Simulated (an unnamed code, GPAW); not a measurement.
# Accuracy in the optics of ZrF (model structure)

How far do the settings move the optical read-outs of ZrF (model structure)? The cell was made here by substitution or stacking, whether or not such a phase is known. The cell is first relaxed with the unnamed code.

Program: GPAW 26.7.0. Level of theory: DFT, RPBE, plane-wave PAW (GPAW data sets), scalar-relativistic, RPA, optical limit. Results are calculated unless marked as measured.

## (1) The starting structure

The cell holds 4 atoms: 2 Zr and 2 F. Its edges and angles: a = 2.911 Å, b = 2.911 Å, c = 35.563 Å, α = 90.0°, β = 90.0°, γ = 60.0°. All Cl replaced by F in a single layer of ZrCl. Vacuum lies along c. The height across the vacuum is the one that the program set for its solve, not the one typed.

## (2) Relaxation

The structure was built or cut out here, so it is relaxed before any spectrum is computed.

This step: DFT, RPBE, plane-wave PAW, default files, scalar-relativistic, relaxation (unnamed code).

input.yaml

```yaml
crystal:
  lattice:
    - [2.9114259908, -2.9e-09, 0.0]
    - [1.4557129979, 2.5213688678, 0.0]
    - [0.0, 0.0, 22.888944]
  atoms:
    - { symbol: Zr, position: [0.3333333333, 0.3333333333, 0.53885009] }
    - { symbol: Zr, position: [0.6666666667, 0.6666666667, 0.46114991] }
    - { symbol: F, position: [0.0, 0.0, 0.37151623] }
    - { symbol: F, position: [0.0, 0.0, 0.62848377] }
  periodic: [true, true, false]
kpoints:
  mp_grid: { grid: [9, 9, 1] }
scf:
  occupations: { method: fermi_dirac, width: 0.05 }
hamiltonian:
  xc: rpbe
output:
  forces: true
  stress: true
relax:
  f_tol: 0.02
  max_steps: 50
  cell: {}
```

Command:

```
> dft run input.yaml --threads 1 --pin off --max-ram 4096MiB --backend cpu --events-out ev --progress --plain --runs-dir out
```

Numbers of over 12 decimals in the logs are rounded to 6 here.

What it wrote:

```text
[...]
cell:  # Å, volume = 337.7205 Å³
    - [3.311399, -3.290869201969974e-9, 0]
    - [1.655700, 2.867756, 0]
    - [0, 0, 35.563431]
  atoms:
    - { symbol: Zr, position: [0.333333, 0.333333, 0.355344] }
    - { symbol: Zr, position: [0.666667, 0.666667, 0.288265] }
    - { symbol: F, position: [6.455375838001014e-18, -3.2276879245563666e-18, 0.251478] }
    - { symbol: F, position: [-6.455375838001014e-18, 3.2276879245563666e-18, 0.392131] }
[key lines of the parts left out:]
SCF converged after 6 iterations
Free energy (F): -10005.716516 eV
Fermi energy:    -3.390777 eV
P = ½ c Tr σ = -0.0026 N/m
```

Wall time 81 s (1 thread of Arm Neoverse V1, shared host); peak memory 0.51 GiB.

With the open boundary the program solves in a cell lengthened to 35.6 Å along the normal; volumes below are of that cell.

Relaxation path:

```csv
step,energy less that of the first step (eV),largest force component (eV/Å),volume (Å³)
1,0.0000,15.2612,261.06
2,-5.1176,7.0780,264.42
3,-7.2163,1.3426,275.23
4,-7.8725,0.1065,298.16
5,-8.0635,0.1176,320.17
6,-8.0682,0.1385,323.04
7,-8.0711,0.0291,324.31
8,-8.0710,0.0007,324.57
9*,-8.2343,0.0112,324.57
10,-8.2623,0.1878,335.74
11,-8.2637,0.0328,337.47
12,-8.2637,0.0044,337.43
13*,-8.2708,0.0029,337.43
14,-8.2707,0.0006,337.72
15*,-8.2708,0.0006,337.72
```

Relaxation steps marked * repeat the geometry before them on a plane-wave basis chosen anew for their cell, so energy and pressure can jump there.

Forces are held to the 12 operations that the run works with; a distortion that breaks them can't arise in this run.

```csv
cell as run,before,after,change
a (Å),2.911,3.311,+13.7 %
b (Å),2.911,3.311,+13.7 %
```

The atoms that moved most (Å, along periodic axes as changes of fractional coordinates times the final cell, across vacuum about the mean position):

```csv
atom,dx,dy,dz,length
F3,0.000,0.000,0.440,0.440
F4,0.000,0.000,-0.440,0.440
Zr2,0.000,0.000,-0.304,0.304
Zr1,0.000,0.000,0.304,0.304
```

Final coordinates:

```cif
data_structure
_symmetry_space_group_name_H-M 'P 1'
_symmetry_Int_Tables_number 1
_cell_length_a 3.3114
_cell_length_b 3.3114
_cell_length_c 35.5634
_cell_angle_alpha 90.000
_cell_angle_beta 90.000
_cell_angle_gamma 60.000
_cell_volume 337.72
loop_
_atom_site_label
_atom_site_type_symbol
_atom_site_fract_x
_atom_site_fract_y
_atom_site_fract_z
_atom_site_occupancy
Zr1 Zr 0.33333 0.33333 0.35534 1
Zr2 Zr 0.66667 0.66667 0.28827 1
F3 F 0.00000 0.00000 0.25148 1
F4 F 0.00000 0.00000 0.39213 1
```

The relaxation ends with a largest force component of 6.0e-4 eV/Å.

## (3) Ground state

The self-consistent density comes first; it also tells whether there is a gap, which decides the occupations and the need for a Drude term.

This step: DFT, RPBE, plane-wave PAW (GPAW data sets), scalar-relativistic, ground state (GPAW 26.7.0).

The cell differs from the one that the last finished run ended in (c 35.563 → 22.889 Å).

gs.py

```python
from ase import Atoms
from ase.dft.bandgap import bandgap
from gpaw import GPAW, PW, FermiDirac

atoms = Atoms(['Zr', 'Zr', 'F', 'F'],
              cell=[[3.311399390343, -0.000000003295, 0.000000000000],
                    [1.655699698025, 2.867755992465, 0.000000000000],
                    [0.000000000000, 0.000000000000, 22.888944000000]],
              scaled_positions=[[0.333333333333, 0.333333333333, 0.552110918500],
                                [0.666666666667, 0.666666666667, 0.447889081500],
                                [0.000000000000, 1.000000000000, 0.390731353800],
                                [1.000000000000, 0.000000000000, 0.609268646200]],
              pbc=[True, True, False])
atoms.calc = GPAW(mode=PW(450), xc='RPBE', kpts={'size': (8, 8, 1), 'gamma': True},
                  occupations=FermiDirac(0.05), maxiter=150, txt='gs.txt')
print('energy (eV)', atoms.get_potential_energy())
print('Fermi level (eV)', atoms.calc.get_fermi_level())
print('valence electrons', atoms.calc.get_number_of_electrons())
print('gap (eV)', bandgap(atoms.calc, output=None)[0])
print('direct gap (eV)', bandgap(atoms.calc, direct=True, output=None)[0])
atoms.calc.write('gs.gpw')
```

Command:

```
> OMP_NUM_THREADS=1 python gs.py
```

What it wrote:

```text
__  _  _
 | _ |_)|_||  |
 |__||  | ||/\| - 26.7.0

Versions:
  Python: 3.12.14
  ASE:    3.29.0
  Numpy:  2.5.5
  Scipy:  1.18.1
  Libxc:  7.0.0

Input parameters:
  mode=PW(ecut=450.000000),
  kpts=MonkhorstPack(size=(8, 8, 1), gamma=True),
  maxiter=150,
  occupations=Occupations(name='fermi-dirac', width=0.05, fixmagmom=False),
  xc=XC(name='RPBE')

Diagonalizing LCAO Hamiltonian
Converting LCAO to pw mode

[...]
|          0 |       -49.690 |     2.000 |
|        ... |               |           |
|         10 |        -7.575 |     2.000 |
|         11 |        -7.474 |     2.000 |
[...]
|         25 |         2.204 |     0.000 |
|         26 |         2.678 |     0.000 |

No gap
No difference between direct/indirect transitions
vacuum-level: 3.651  # V

--- standard output ---
energy (eV) -25.436112
Fermi level (eV) 0.259707
valence electrons 38.0
gap (eV) 0.0
direct gap (eV) 0.0
[key lines of the parts left out:]
Converged in 11 steps
Free energy:     -25.438306
dipole moment: (-9.932260, -17.203181, 0.000010)  # |e|*Ang
```

This step gave:

```
energy       : -25.44 eV
Fermi energy : 0.2597 eV
electrons    : 38
```

There are states at the Fermi level within the smearing, so the occupations stay smeared and the carriers get a Drude term.

## (4) Bands for the response

At the fixed density, many empty bands are solved on the mesh of the response, since the spectrum sums over them.

This step: DFT, RPBE, plane-wave PAW (GPAW data sets), scalar-relativistic, bands at fixed density (GPAW 26.7.0).

nscf.py

```python
from ase.dft.bandgap import bandgap
from gpaw import GPAW, FermiDirac

calc = GPAW('gs.gpw').fixed_density(kpts={'size': (30, 30, 1), 'gamma': True}, nbands=66, convergence={'bands': 60},
                                    occupations=FermiDirac(0.05), txt='nscf.txt')
print('gap (eV)', bandgap(calc, output=None)[0])
print('direct gap (eV)', bandgap(calc, direct=True, output=None)[0])
print('top band over the Fermi level (eV)', min(calc.get_eigenvalues(kpt=k)[59] for k in range(len(calc.get_ibz_k_points()))) - calc.get_fermi_level())
calc.write('full.gpw', mode='all')
```

Command:

```
> OMP_NUM_THREADS=1 python nscf.py
```

What it wrote:

```text
Diagonalizing LCAO Hamiltonian
Converting LCAO to pw mode
convergence criteria:
- Maximum integral of absolute [eigenst]ate change: 4e-08 eV^2 / valence electron
maximum number of iterations: 150

SCF iterations
|iter     |      energy | eigst |  dens |
|iter:   1||             | +3.17 |       |
|iter:   2||             | +1.97 |       |
|iter:   3||             | +1.00 |       |
[...]
|iter:  15||             | -6.68 |       |
|iter:  16||             | -7.11 |       |
|iter:  17||             | -7.47c|       |
SCF steps: 17
  __  _  _
 | _ |_)|_||  |
 |__||  | ||/\| - 26.7.0

Versions:
  Python: 3.12.14
  ASE:    3.29.0
  Numpy:  2.5.5
  Scipy:  1.18.1
  Libxc:  7.0.0

Input parameters:
  mode=PW(ecut=450.000000),
  convergence={'bands': 60},
  gpts=array([ 18,  18, 112]),
  kpts=MonkhorstPack(size=(30, 30, 1), gamma=True),
  maxiter=150,
  nbands=66,
  occupations=Occupations(name='fermi-dirac', width=0.05, fixmagmom=False),
  parallel={},
  xc=XC(name='RPBE')

--- standard output ---
gap (eV) 0.0
direct gap (eV) 0.0
top band over the Fermi level (eV) 16.600062
```

## (5) Dielectric function, RPA

Local fields let the induced charge screen the field inside the cell, which as a rule lowers ε, most along directions where the density is uneven.

This step: DFT, RPBE, plane-wave PAW (GPAW data sets), scalar-relativistic, RPA, optical limit (GPAW 26.7.0).

df.py

```python
from gpaw.response.df import DielectricFunction

df = DielectricFunction('full.gpw', frequencies={'type': 'nonlinear', 'domega0': 0.03, 'omega2': 8},
                        ecut=30,
                        eta=0.1,
                        nbands=60,
                        truncation='2D',
                        rate=0.05,
                        txt='df.txt')
for direction in ['x', 'z']:
    df.get_polarizability(xc='RPA', direction=direction, filename=f'df_{direction}.csv')
```

Command:

```
> OMP_NUM_THREADS=1 python df.py
```

What it wrote:

```text
Using integrator: PointIntegrator
NonLinearFrequencyDescriptor(from 0.000 to 71.584 eV, 508 points)
Nonperiodic BCs:  [False False  True]
Using integrator: PointIntegrator
NonLinearFrequencyDescriptor(from 0.000 to 71.584 eV, 508 points)
Nonperiodic BCs:  [False False  True]
Using integrator: PointIntegrator

Calculating chi0 body with:
    Ground state adapter containing:
    Number of spins: 1
    Number of kpoints: 900
    Number of irreducible kpoints: 91
    Number of completely occupied states: 18
    Number of partially occupied states: 21

[...]
Integral kind: spectral function wings

Calculating drude chi0 with:
    Number of frequency points:508
    Plasma frequency decay rate: 0.05 eV

    Ground state adapter containing:
    Number of spins: 1
    Number of kpoints: 900
    Number of irreducible kpoints: 91
    Number of completely occupied states: 18
    Number of partially occupied states: 21

Symmetries of q_c:
    Direct symmetries (Uq -> q): 12
    Indirect symmetries (TUq -> q): 0
In total 12 allowed symmetries.

91 groups of equivalent kpoints. 89.888889% reduction.

Integral kind: intraband
Plasma frequency:
[[0.77+0.j 0.  +0.j 0.  -0.j]
 [0.  +0.j 0.77+0.j 0.  +0.j]
 [0.  -0.j 0.  +0.j 0.01+0.j]]
```

Numbers from this step:

- strongest absorbance peak: 3.259 eV
- peak absorbance: 19.62 %

The absorbance of the free sheet, E ∥ x has structure finer than the step of the table below, so its rows give means over 0.5 eV, whole bins alone (the curve runs from 0.305 to 16.5 eV). Peaks (eV: height): 3.26: 19.6, 5.32: 11.1, 6.76: 7.23, 10.45: 10.8.

The absorbance of the free sheet, E ∥ x by photon energy; means over each step:

photon energy (eV), absorbance of the free sheet, E ∥ x (%) and a bar from the least value:
```
      1.0        3.6 #
      1.5        4.5 ####
      2.0        5.0 #####
      2.5        6.8 ##########
      3.0       13.6 ##############################
      3.5       13.1 #############################
      4.0        7.7 #############
      4.5        6.6 ##########
      5.0        7.4 ############
      5.5        9.5 ##################
      6.0        6.9 ###########
      6.5        5.2 ######
      7.0        5.8 ########
      7.5        4.6 ####
      8.0        5.4 #######
      8.5        5.2 ######
      9.0        6.6 ##########
      9.5        7.1 ###########
     10.0       10.1 ####################
     10.5       10.3 #####################
     11.0        8.6 ################
     11.5        8.4 ###############
     12.0        6.4 #########
     12.5        4.6 ####
     13.0        4.2 ###
     13.5        3.9 ##
     14.0        3.6 #
     14.5        3.2 
     15.0        3.1 
     15.5        3.4 #
     16.0        4.0 ##
```

## (6) Local-field cutoff, 15 eV

Local fields come from the short-wavelength part of the response; the cutoff sets how many plane waves describe it.

df.py

```python
from gpaw.response.df import DielectricFunction

df = DielectricFunction('full.gpw', frequencies={'type': 'nonlinear', 'domega0': 0.03, 'omega2': 8},
                        ecut=15,
                        eta=0.1,
                        nbands=60,
                        truncation='2D',
                        rate=0.05,
                        txt='df.txt')
for direction in ['z']:
    df.get_polarizability(xc='RPA', direction=direction, filename=f'df_{direction}.csv')
```

Command:

```
> OMP_NUM_THREADS=1 python df.py
```

What it wrote:

```text
Using integrator: PointIntegrator
NonLinearFrequencyDescriptor(from 0.000 to 71.584 eV, 508 points)
Nonperiodic BCs:  [False False  True]
Using integrator: PointIntegrator
NonLinearFrequencyDescriptor(from 0.000 to 71.584 eV, 508 points)
Nonperiodic BCs:  [False False  True]
Using integrator: PointIntegrator

Calculating chi0 body with:
    Ground state adapter containing:
    Number of spins: 1
    Number of kpoints: 900
    Number of irreducible kpoints: 91
    Number of completely occupied states: 18
    Number of partially occupied states: 21

[...]
Integral kind: spectral function wings

Calculating drude chi0 with:
    Number of frequency points:508
    Plasma frequency decay rate: 0.05 eV

    Ground state adapter containing:
    Number of spins: 1
    Number of kpoints: 900
    Number of irreducible kpoints: 91
    Number of completely occupied states: 18
    Number of partially occupied states: 21

Symmetries of q_c:
    Direct symmetries (Uq -> q): 12
    Indirect symmetries (TUq -> q): 0
In total 12 allowed symmetries.

91 groups of equivalent kpoints. 89.888889% reduction.

Integral kind: intraband
Plasma frequency:
[[0.77+0.j 0.  +0.j 0.  -0.j]
 [0.  +0.j 0.77+0.j 0.  +0.j]
 [0.  -0.j 0.  +0.j 0.01+0.j]]
```

The local-field cutoff is low, so local fields may not be converged.

The Im polarisability per area has structure finer than the step of the table below, so its rows give means over 0.5 eV, whole bins alone (the curve runs from 0.305 to 16.5 eV). Peaks (eV: height): base run 13.17: 0.377; local-field cutoff, 15 eV 13.17: 0.395.

The runs together. Table of Im polarisability per area by photon energy; means over each step:

```csv
photon energy (eV),base run (Å),"local-field cutoff, 15 eV (Å)"
1.0,6.7e-4,6.7e-4
1.5,0.00178,0.00167
2.0,0.00412,0.00403
2.5,0.00693,0.00705
3.0,0.00868,0.00838
3.5,0.0120,0.0117
4.0,0.0186,0.0173
4.5,0.0270,0.0239
5.0,0.0216,0.0203
5.5,0.0327,0.0309
6.0,0.0371,0.0338
6.5,0.0483,0.0582
7.0,0.0709,0.0821
7.5,0.0690,0.0740
8.0,0.0928,0.0962
8.5,0.0738,0.0740
9.0,0.0779,0.0831
9.5,0.112,0.124
10.0,0.149,0.164
10.5,0.178,0.191
11.0,0.170,0.177
11.5,0.166,0.178
12.0,0.208,0.247
12.5,0.281,0.335
13.0,0.344,0.376
13.5,0.317,0.314
14.0,0.282,0.281
14.5,0.305,0.324
15.0,0.370,0.394
15.5,0.373,0.408
16.0,0.392,0.470
```

## (7) Carrier damping, 0.01 eV

The carriers' scattering rate is a typed number in the Drude term.

df.py

```python
from gpaw.response.df import DielectricFunction

df = DielectricFunction('full.gpw', frequencies={'type': 'nonlinear', 'domega0': 0.03, 'omega2': 8},
                        ecut=30,
                        eta=0.1,
                        nbands=60,
                        truncation='2D',
                        rate=0.01,
                        txt='df.txt')
for direction in ['x']:
    df.get_polarizability(xc='RPA', direction=direction, filename=f'df_{direction}.csv')
```

Command:

```
> OMP_NUM_THREADS=1 python df.py
```

What it wrote:

```text
Using integrator: PointIntegrator
NonLinearFrequencyDescriptor(from 0.000 to 71.584 eV, 508 points)
Nonperiodic BCs:  [False False  True]
Using integrator: PointIntegrator
NonLinearFrequencyDescriptor(from 0.000 to 71.584 eV, 508 points)
Nonperiodic BCs:  [False False  True]
Using integrator: PointIntegrator

Calculating chi0 body with:
    Ground state adapter containing:
    Number of spins: 1
    Number of kpoints: 900
    Number of irreducible kpoints: 91
    Number of completely occupied states: 18
    Number of partially occupied states: 21

[...]
Integral kind: spectral function wings

Calculating drude chi0 with:
    Number of frequency points:508
    Plasma frequency decay rate: 0.01 eV

    Ground state adapter containing:
    Number of spins: 1
    Number of kpoints: 900
    Number of irreducible kpoints: 91
    Number of completely occupied states: 18
    Number of partially occupied states: 21

Symmetries of q_c:
    Direct symmetries (Uq -> q): 12
    Indirect symmetries (TUq -> q): 0
In total 12 allowed symmetries.

91 groups of equivalent kpoints. 89.888889% reduction.

Integral kind: intraband
Plasma frequency:
[[0.77+0.j 0.  +0.j 0.  -0.j]
 [0.  +0.j 0.77+0.j 0.  +0.j]
 [0.  -0.j 0.  +0.j 0.01+0.j]]
```

Numbers from this step:

```
peak absorbance : 19.61 %
```

The absorbance of the free sheet has structure finer than the step of the table below, so its rows give means over 0.5 eV, whole bins alone (the curve runs from 0.305 to 16.5 eV). Peaks (eV: height): base run 3.26: 19.6, 5.32: 11.1, 6.76: 7.23, 10.45: 10.8; carrier damping, 0.01 eV 3.26: 19.6, 5.32: 11.1, 6.76: 7.23, 10.45: 10.8.

The runs together. Absorbance of the free sheet against photon energy; means over each step:

```csv
photon energy (eV),base run (%),"carrier damping, 0.01 eV (%)"
1.0,3.62,3.56
1.5,4.54,4.51
2.0,5.00,4.99
2.5,6.77,6.77
3.0,13.6,13.5
3.5,13.1,13.1
4.0,7.68,7.68
4.5,6.65,6.65
5.0,7.38,7.38
5.5,9.49,9.49
6.0,6.95,6.95
6.5,5.19,5.19
7.0,5.81,5.81
7.5,4.62,4.62
8.0,5.40,5.40
8.5,5.19,5.19
9.0,6.60,6.60
9.5,7.07,7.07
10.0,10.1,10.1
10.5,10.3,10.3
11.0,8.57,8.57
11.5,8.39,8.39
12.0,6.37,6.37
12.5,4.58,4.58
13.0,4.18,4.18
13.5,3.85,3.85
14.0,3.63,3.63
14.5,3.17,3.17
15.0,3.13,3.13
15.5,3.37,3.37
16.0,3.98,3.98
```

The strongest peak stays at 3.26 eV.

(Continued in part 2 of 2.)

[Machine, clock and banner lines and Python warnings are left out of the logs.]

[Logs are printed without paths, hosts, clocks, repeated set-up lines and the standing remarks that a program may print on its own settings, such as how far it seeks lower states.]

[Hosts, paths, dates, database ids (printed as entryN), source tags and the programs' standing remarks are cut or masked in the printed files.]
